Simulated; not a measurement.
# The self-interstitial K_i (8-fold void) in KCl (Fm-3m) at charge 0

Wanted: the geometry of K_i (8-fold void) at charge 0 in KCl (Fm-3m), and the states that it brings. We take a cell of 54 host atoms with 1 K put in.

Main program and level: unnamed code; plane-wave PAW DFT, PBEsol and r2SCAN; relaxation and single points of a defect supercell.

### 1. The starting structure

The cell holds 55 atoms: 28 K and 27 Cl. Cell: a = 13.243 Å, b = 13.243 Å, c = 13.243 Å, α = 60.0°, β = 60.0°, γ = 60.0°. It derives from KCl (space group Fm-3m). Nearest the centre at fractional (0.750, 0.083, 0.750): K55 at 0.00 Å, Cl54 at 2.70 Å, K41 at 2.70 Å, K5 at 2.70 Å, Cl40 at 2.70 Å, K37 at 2.70 Å, Cl24 at 2.70 Å, Cl42 at 2.70 Å.

As a file:

```xyz
55
Lattice="0.0000 9.3644 9.3644 9.3644 0.0000 9.3644 9.3644 9.3644 0.0000" Properties=species:S:1:pos:R:3 pbc="T T T"
K     0.0000    0.0000    0.0000
Cl    3.1215    3.1215    3.1215
K     3.1215    3.1215    0.0000
Cl    6.2430    6.2430    3.1215
K     6.2430    6.2430    0.0000
Cl    9.3644    9.3644    3.1215
K     3.1215    0.0000    3.1215
Cl    6.2430    3.1215    6.2430
K     6.2430    3.1215    3.1215
Cl    9.3644    6.2430    6.2430
K     9.3644    6.2430    3.1215
Cl   12.4859    9.3644    6.2430
K     6.2430    0.0000    6.2430
Cl    9.3644    3.1215    9.3644
K     9.3644    3.1215    6.2430
Cl   12.4859    6.2430    9.3644
K    12.4859    6.2430    6.2430
Cl   15.6074    9.3644    9.3644
K     0.0000    3.1215    3.1215
Cl    3.1215    6.2430    6.2430
K     3.1215    6.2430    3.1215
Cl    6.2430    9.3644    6.2430
K     6.2430    9.3644    3.1215
Cl    9.3644   12.4859    6.2430
K     3.1215    3.1215    6.2430
Cl    6.2430    6.2430    9.3644
K     6.2430    6.2430    6.2430
Cl    9.3644    9.3644    9.3644
K     9.3644    9.3644    6.2430
Cl   12.4859   12.4859    9.3644
K     6.2430    3.1215    9.3644
Cl    9.3644    6.2430   12.4859
K     9.3644    6.2430    9.3644
Cl   12.4859    9.3644   12.4859
K    12.4859    9.3644    9.3644
Cl   15.6074   12.4859   12.4859
K     0.0000    6.2430    6.2430
Cl    3.1215    9.3644    9.3644
K     3.1215    9.3644    6.2430
Cl    6.2430   12.4859    9.3644
K     6.2430   12.4859    6.2430
Cl    9.3644   15.6074    9.3644
K     3.1215    6.2430    9.3644
Cl    6.2430    9.3644   12.4859
K     6.2430    9.3644    9.3644
Cl    9.3644   12.4859   12.4859
K     9.3644   12.4859    9.3644
Cl   12.4859   15.6074   12.4859
K     6.2430    6.2430   12.4859
Cl    9.3644    9.3644   15.6074
K     9.3644    9.3644   12.4859
Cl   12.4859   12.4859   15.6074
K    12.4859   12.4859   12.4859
Cl   15.6074   15.6074   15.6074
K     7.8037   14.0467    7.8037
```

The host's dielectric constants go in as inputs: 2.38 for the electrons alone, 5.25 with the ions, from a response run on this crystal (DFPT, PBEsol) at that run's own cell.

The cell's shortest repeat is 13.2 Å.

The total moment is held at 1 μB.

### 2. Relaxation, PBEsol

Each atom starts 0.05 Å or so off its site in a random direction: a symmetric start keeps its symmetry, and would miss off-centre moves and Jahn–Teller distortions. Forces are taken at one point at (¼, ¼, ¼). The electron count is odd, so at least one spin is unpaired; this run locks the moment at 1 μB.

Input file q0_M1.relax/input.yaml:

```yaml
crystal:
  lattice:
    - [0.0, 3.12148172, 3.12148172]
    - [3.12148172, 0.0, 3.12148172]
    - [3.12148172, 3.12148172, 0.0]
  atoms:
    - { symbol: K, position: [0.0, 0.0, 0.0] }
    - { symbol: Cl, position: [0.5, 0.5, 0.5] }
  supercell: [3, 3, 3]
  defects: [{ interstitial: { symbol: K, position: [0.75, 0.083333, 0.75] } }]
basis:
  ecutwfc: 420
  xc_grid: 2
hamiltonian:
  xc: pbesol
kpoints:
  mp_grid: { grid: [1, 1, 1], shift: [0.25, 0.25, 0.25] }
magnetization:
  spin_polarized: true
  initial_magnetization: 1
  spin_locking: { lock_magnetization: hard }
scf:
  occupations: { method: fixed }
  max_iter: 60
output:
  forces: true
  charged_corrections: { epsilon: 2.38, static_epsilon: 5.25 }
relax:
  f_tol: 0.02
  max_steps: 80
  random_displacement: { amplitude: 0.05, seed: 63 }
checkpoint:
  write: "../q0_M1.relax.run"
  compress: false
  write_wavefunctions: true
  write_every: 100000
```

Command:

```sh
dft run input.yaml --threads 4 --pin off --max-ram 14131MiB --backend cpu --events-out ev --progress --plain --runs-dir out
```

Numbers of over 12 decimals in the logs are rounded to 6 here.

What it wrote:

```text
[... repeated set-up lines and file paths are left out, and long positions are rounded to six places ...]
Engine: dft, aarch64-unknown-linux-gnu
Pseudopotentials: kind: paw
Pseudopotential: K, paw, valence charge 9, recommended cutoff 420 eV (normal), K.paw
Pseudopotential: Cl, paw, valence charge 7, recommended cutoff 420 eV (normal), Cl.paw
Functional definition: PBEsol
  exchange = pbesol_x
  correlation = pbesol_c
Crystal: 55 atoms, lattice volume = 1642.389 Å³
Basis set: ecut = 420 eV, 32143 PW (Γ), exchange–correlation on 180×180×180 points (8 copies of the dense FFT grid, shifted against one another)
Bands: 276, of which v1, the nominal top of the filled ones, is band 221 counted from 1 (220 counted from 0)
Symmetry: 1 space group operations
k-points: 1
Non-local potential: K, projectors of the file, l = 0: 3, l = 1: 2, l = 2: 2
Non-local potential: Cl, projectors of the file, l = 0: 2, l = 1: 2, l = 2: 2
PAW form: soft (Blöchl's): semilocal exchange-correlation on the pseudo side does not see the compensation charge
PAW frozen core: K, regenerated for the run's functional, and the local potential with it (the file was generated under x = pbe(κ = 0.804, μ = 0.219515), c = pbe(β = 0.066725))
PAW frozen core: Cl, regenerated for the run's functional, and the local potential with it (the file was generated under x = pbe(κ = 0.804, μ = 0.219515), c = pbe(β = 0.066725))
PAW one-centre angular grid: K, 110 points (default); XC on 64 Gauss nodes
PAW one-centre angular grid: Cl, 110 points (default); XC on 64 Gauss nodes
Initial density: superposition of atomic densities (chi_scale 0.1, normalization cell, long waves kept (reshape's long-wave potential 0.23 eV rms))
Starting moments: Σ|m| = 1 μB on 55 of 55 sites
Initial wavefunctions: pseudopotential atomic-orbital guess
Functional: x = pbesol(κ = 0.804, μ = 0.123457), c = pbesol(β = 0.046)
SCF iter   1: F=—  HF=-71219.857906 eV  |F-HF|=—  |Δ(HF+E_count)|=         —  Δρ=2.55e-2 (↑2.55e-2 ↓2.49e-2)  dr2=7.91e1  dr2_m=8.38e-2  M=1.000 μB ∫|m|=1.034 μB  β_m=0.30  ethr=3.10e-3  ⟨swp⟩=7.0  Hψ=1648  notcnv=0  defer=106
preconditioner: auto → Resta (q_TF=auto, 2.191 Å⁻¹)  ε∞=2.6  [insulator: Δε(μ)=0.025 eV  Ē_g=13.609 eV  n_scr=282 (ndim 8)  ℏωp=17.3 eV  f_vac=0.000  ε∞_Penn≈2.6]
spin=Collinear: Resta preconditioning applied to the charge; magnetization (m = ρ↑ − ρ↓) channel mixes plain (no charge-response kernel on spin).
SCF iter   2: F=—  HF=-71200.028327 eV  |F-HF|=—  |Δ(HF+E_count)|=    1.98e1  Δρ=1.29e-2 (↑1.24e-2 ↓1.29e-2)  dr2=1.96e1  dr2_m=9.92e-3  M=1.000 μB ∫|m|=1.005 μB  β_m=0.44  ethr=3.10e-3  ⟨swp⟩=5.0  Hψ=1056  notcnv=0  defer=106
SCF iter   3: F=—  HF=-71192.594541 eV  |F-HF|=—  |Δ(HF+E_count)|=    7.43e0  Δρ=3.72e-3 (↑3.53e-3 ↓3.72e-3)  dr2=1.77e0  dr2_m=6.45e-4  M=1.000 μB ∫|m|=1.018 μB  β_m=0.53  ethr=3.10e-3  ⟨swp⟩=3.5  Hψ=928  notcnv=0  defer=105
SCF iter   4: F=—  HF=-71192.175809 eV  |F-HF|=—  |Δ(HF+E_count)|=   4.19e-1  Δρ=1.96e-3 (↑1.93e-3 ↓1.96e-3)  dr2=3.11e-1  dr2_m=1.81e-4  M=1.000 μB ∫|m|=1.033 μB  β_m=0.74  ethr=4.01e-4  ⟨swp⟩=4.5  Hψ=1107  notcnv=0  defer=107
SCF iter   5: F=—  HF=-71192.236182 eV  |F-HF|=—  |Δ(HF+E_count)|=   6.04e-2  Δρ=3.60e-4 (↑3.60e-4 ↓3.54e-4)  dr2=1.29e-2  dr2_m=2.50e-5  M=1.000 μB ∫|m|=1.043 μB  β_m=0.78  ethr=7.06e-5  ⟨swp⟩=6.0  Hψ=904  notcnv=0  defer=107
SCF iter   6: F=—  HF=-71192.248616 eV  |F-HF|=—  |Δ(HF+E_count)|=   1.24e-2  Δρ=1.37e-4 (↑1.37e-4 ↓1.18e-4)  dr2=1.64e-3  dr2_m=1.47e-5  M=1.000 μB ∫|m|=1.044 μB  β_m=0.89  ethr=2.93e-6  ⟨swp⟩=3.0  Hψ=760  notcnv=0  defer=107
SCF iter   7: F=—  HF=-71192.247918 eV  |F-HF|=—  |Δ(HF+E_count)|=   6.98e-4  Δρ=3.56e-5 (↑3.56e-5 ↓2.36e-5)  dr2=8.66e-5  dr2_m=2.04e-6  M=1.000 μB ∫|m|=1.044 μB  β_m=0.89  ethr=3.71e-7  ⟨swp⟩=3.5  Hψ=838  notcnv=0  defer=107
SCF iter   8: F=—  HF=-71192.247963 eV  |F-HF|=—  |Δ(HF+E_count)|=   4.47e-5  Δρ=1.30e-5 (↑1.30e-5 ↓8.71e-6)  dr2=1.35e-5  dr2_m=3.53e-7  M=1.000 μB ∫|m|=1.044 μB  β_m=0.94  ethr=2.27e-9  ⟨swp⟩=5.5  Hψ=1650  notcnv=0
SCF iter   9: F=-71192.247966 eV  HF=-71192.247967 eV  |F-HF|=9.76e-7  |Δ(HF+E_count)|=   4.48e-6  Δρ=3.86e-6 (↑3.86e-6 ↓1.65e-6)  dr2=1.63e-6  dr2_m=3.91e-8  M=1.000 μB ∫|m|=1.044 μB  ethr=2.27e-9  ⟨swp⟩=4.5  Hψ=1410  notcnv=0
SCF 1 converged in 9 iterations: F = -71192.247966 eV  dr2 = 1.63e-6
  greatest PAW one-centre occupation: 0.987 electrons in one spin orbital (limit 2), on the K atom at site 54 (counted from 0), in its partial waves of l = 0
relax step   1: F+E_penalty+E_count = -71192.24796618 eV  Δ(F+E_penalty+E_count) = +0.000e0 eV  max|allowed force component| = 1.116e0 eV/Å  Δτ_max = 0.0000 Å  (9 SCF iters, dr2 threshold 1.00e-5 eV, accepted)
[... the SCF cycles and remarks between the steps are left out from here to the last step ...]
relax step   2: F+E_penalty+E_count = -71193.29577307 eV  Δ(F+E_penalty+E_count) = -1.048e0 eV  max|allowed force component| = 4.780e-1 eV/Å  Δτ_max = 0.1950 Å  (5 SCF iters, dr2 threshold 7.78e-5 eV, accepted)
relax step   3: F+E_penalty+E_count = -71193.68497042 eV  Δ(F+E_penalty+E_count) = -3.892e-1 eV  max|allowed force component| = 1.022e-1 eV/Å  Δτ_max = 0.1948 Å  (6 SCF iters, dr2 threshold 1.43e-5 eV, accepted)
relax step   4: F+E_penalty+E_count = -71193.72457174 eV  Δ(F+E_penalty+E_count) = -3.960e-2 eV  max|allowed force component| = 9.693e-3 eV/Å  Δτ_max = 0.0818 Å  (6 SCF iters, dr2 threshold 6.53e-7 eV, accepted)
iter 1 solved again at ethr=8.04e-11 eV; its pass at ethr=3.10e-3 eV (dr2=3.54e-7 eV) is discarded
SCF iter   1: F=—  HF=-71193.724571 eV  |F-HF|=—  |Δ(HF+E_count)|=         —  Δρ=1.90e-6 (↑1.90e-6 ↓1.78e-6)  dr2=3.54e-7  dr2_m=1.71e-9  M=1.000 μB ∫|m|=1.044 μB  β_m=0.30  ethr=8.04e-11  ⟨swp⟩=1.0  Hψ=1346  notcnv=0  defer=100
SCF iter   2: F=—  HF=-71193.724572 eV  |F-HF|=—  |Δ(HF+E_count)|=   1.31e-7  Δρ=1.45e-6 (↑1.45e-6 ↓1.33e-6)  dr2=2.26e-7  dr2_m=1.01e-9  M=1.000 μB ∫|m|=1.044 μB  β_m=0.65  ethr=8.03e-11  ⟨swp⟩=1.5  Hψ=453  notcnv=0  defer=100
SCF iter   3: F=-71193.724572 eV  HF=-71193.724572 eV  |F-HF|=6.43e-9  |Δ(HF+E_count)|=   2.64e-7  Δρ=2.10e-7 (↑2.10e-7 ↓2.00e-7)  dr2=5.69e-9  dr2_m=5.36e-12  M=1.000 μB ∫|m|=1.044 μB  ethr=2.27e-11  ⟨swp⟩=1.5  Hψ=1399  notcnv=0
SCF 5 converged in 3 iterations: F = -71193.724572 eV  dr2 = 5.69e-9
relax step   5: F+E_penalty+E_count = -71193.72457182 eV  Δ(F+E_penalty+E_count) = -8.657e-8 eV  max|allowed force component| = 9.666e-3 eV/Å  Δτ_max = 0.0000 Å  (3 SCF iters, accepted)
NSCF: frozen V_eff on 1 k-points
the band table was solved once a step of the walk had ended and its energy, with any forces and stress, was formed, with the checks that follow a solve (2627 applications of the Hamiltonian). They found nothing against the state; [...]
SCF converged after 3 iterations
Magnetization: 1.0000 μB (221.0000 up, 220.0000 down)
Absolute magnetization: 1.0464 μB (∫|ρ↑−ρ↓|, with the PAW one-centre terms)
Spin contamination: 0.0004 ħ² per cell (⟨S²⟩ above its minimum at these occupations)
Per-site moments (μB) at R_I (Å): [(0.00421377, 1.269103), (0.00160647, 1.279859), (0.00427698, 1.269784), [... 52 left out ...]
Free energy (F): -71193.724572 eV
Harris-Foulkes:  -71193.724572 eV  (|F-HF|=6.43e-9)
Internal energy: -71193.724572 eV  (E = F + TS)
E sigma→0 (E₀):  -71193.724572 eV
Fermi energy:    6.262690 (↑ 6.262690, ↓ 1.094554) eV
--- Per-component energies (eV) ---
  E_band       = -3525.098149
  E_kinetic    = 11478.908005
  E_local      = -22713.207515  (includes V_loc(G=0)·N_el)
  E_nonlocal   = 1162.062407
  E_hartree    = 7591.492994
  E_xc         = -6617.856004
  E_vxc        = -7885.019716  (∫ρ·V_xc dr)
  E_paw        = -38660.158407  (= ΣΔE_a)
  E_vpaw       = -750.829838  (= ΣTr[D̂ρ^β])
  E_aug_tail   = 0.002436  (compensation charges beyond the density's cutoff)
  E_ewald      = -23440.106938
  E_core_change = 5.138451  (= ΣΔE_core)
  E_smearing   = -0.000000  (= −TS)
  E_closure    = -0.000000  (closes the sum)
  Σ components = -71193.724572   (vs F -71193.724572, Δ=0.00e0)
--- Forces (eV/Å), atoms counted from 1 ---
  atom   1  K     -0.00002083    -0.00068655     0.00044832
  atom   2  Cl    -0.00048694     0.00048770    -0.00037229
  [... 2 atoms left out ...]
  atom   5  K     -0.00966568     0.00787881     0.00580686
  [... 18 atoms left out ...]
  atom  24  Cl     0.00204921    -0.00675635    -0.00828670
  [... 11 atoms left out ...]
  atom  36  Cl     0.00050516     0.00060284    -0.00091506
  atom  37  K      0.00635273     0.00666440    -0.00485304
  [... 2 atoms left out ...]
  atom  40  Cl    -0.00688173    -0.00440870     0.00366448
  atom  41  K     -0.00490918    -0.00765187    -0.00568053
  atom  42  Cl     0.00685182     0.00574164     0.00267959
  [... 4 atoms left out ...]
  atom  47  K      0.00723669    -0.00669024     0.00866499
  [... 6 atoms left out ...]
  atom  54  Cl    -0.00611757     0.00378490    -0.00378787
  atom  55  K      0.00187756    -0.00192914    -0.00085335
  max |Σ_I F_I| component: 5.59e-6 eV/Å
--- Band table (eV) ---
  k-point 0 ↑: bands = ["-26.7510", "-26.3621", "-26.3602", "-26.3563", [... 268 left out ...] "9.5637", "9.5660", "9.5967", "9.7304"]
  k-point 0 ↓: bands = ["-26.7457", "-26.3569", "-26.3548", "-26.3509", [... 268 left out ...] "9.6155", "9.6179", "9.6494", "9.7856"]
--- Relaxed structure (5 steps of the walk, 5 accepted, 0 SCFs on fresh bases) ---
  F+E_penalty+E_count = -71193.72457182 eV   max|allowed force component| = 9.666e-3 eV/Å
  atoms:
    - { symbol: K, position: [0.002496, -0.001552, 0.002891] }
    - { symbol: Cl, position: [0.166810, 0.166219, 0.167235] }
    [... 2 atoms left out ...]
    - { symbol: K, position: [0.041444, -0.013416, 0.652872] }
    [... 18 atoms left out ...]
    - { symbol: Cl, position: [0.490333, 0.169857, 0.836856] }
    [... 11 atoms left out ...]
    - { symbol: Cl, position: [0.496105, 0.829529, 0.837101] }
    - { symbol: K, position: [0.652371, -0.014189, 0.041930] }
    [... 2 atoms left out ...]
    - { symbol: Cl, position: [0.836325, 0.169937, 0.490490] }
    - { symbol: K, position: [0.653159, -0.014208, 0.653315] }
    - { symbol: Cl, position: [0.837003, 0.170117, 0.836504] }
    [... 4 atoms left out ...]
    - { symbol: K, position: [0.652603, 0.374351, 0.653139] }
    [... 6 atoms left out ...]
    - { symbol: Cl, position: [0.836109, 0.822940, 0.837148] }
    - { symbol: K, position: [0.750392, 0.082858, 0.750542] }
```

Wall time 2.5 min (4 threads of Arm Neoverse V2, shared host); peak memory 4.6 GiB.

Relaxation path:

```csv
step,energy less that of the first step (eV),largest force component (eV/Å)
1,0.0000,1.1159
2,-1.0478,0.4780
3,-1.4370,0.1022
4,-1.4766,0.0097
5,-1.4766,0.0097
```

The atoms that moved most (Å, from the sites as typed, ahead of the random displacement, the mean shift of all atoms taken out):

```csv
atom,dx,dy,dz,length
K37,0.259,0.258,-0.264,0.451
K5,-0.256,0.258,0.265,0.450
K47,0.257,-0.259,0.255,0.445
K41,-0.259,-0.252,-0.257,0.444
Cl42,0.061,0.063,0.069,0.112
Cl54,-0.062,0.061,-0.069,0.111
Cl40,-0.059,-0.062,0.061,0.105
Cl24,0.062,-0.058,-0.058,0.103
```

The largest force component ends at 0.0097 eV/Å, within the tolerance of 0.02 eV/Å. The energy fell by 1.48 eV, counted from the randomly displaced start.

Neighbours of K55 at the end:

```csv
atom,distance (Å)
Cl42,2.810
Cl54,2.811
Cl40,2.812
Cl24,2.812
K5,3.147
K37,3.151
K47,3.152
K41,3.152
```

[end of part 1 of 2]

[Logs are printed without paths, hosts, clocks, repeated set-up lines and the standing remarks that a program may print on its own settings, such as how far it seeks lower states.]

[Hosts, paths, dates, database ids (printed as entryN), source tags and the programs' standing remarks are cut or masked in the printed files.]

[A defect's name tells the site on which it was built; relaxed atoms can leave that site.]

[For some hosts the program warned that the k-mesh of the response run may be too coarse for force constants and the static dielectric constant; such warnings are not shown here.]
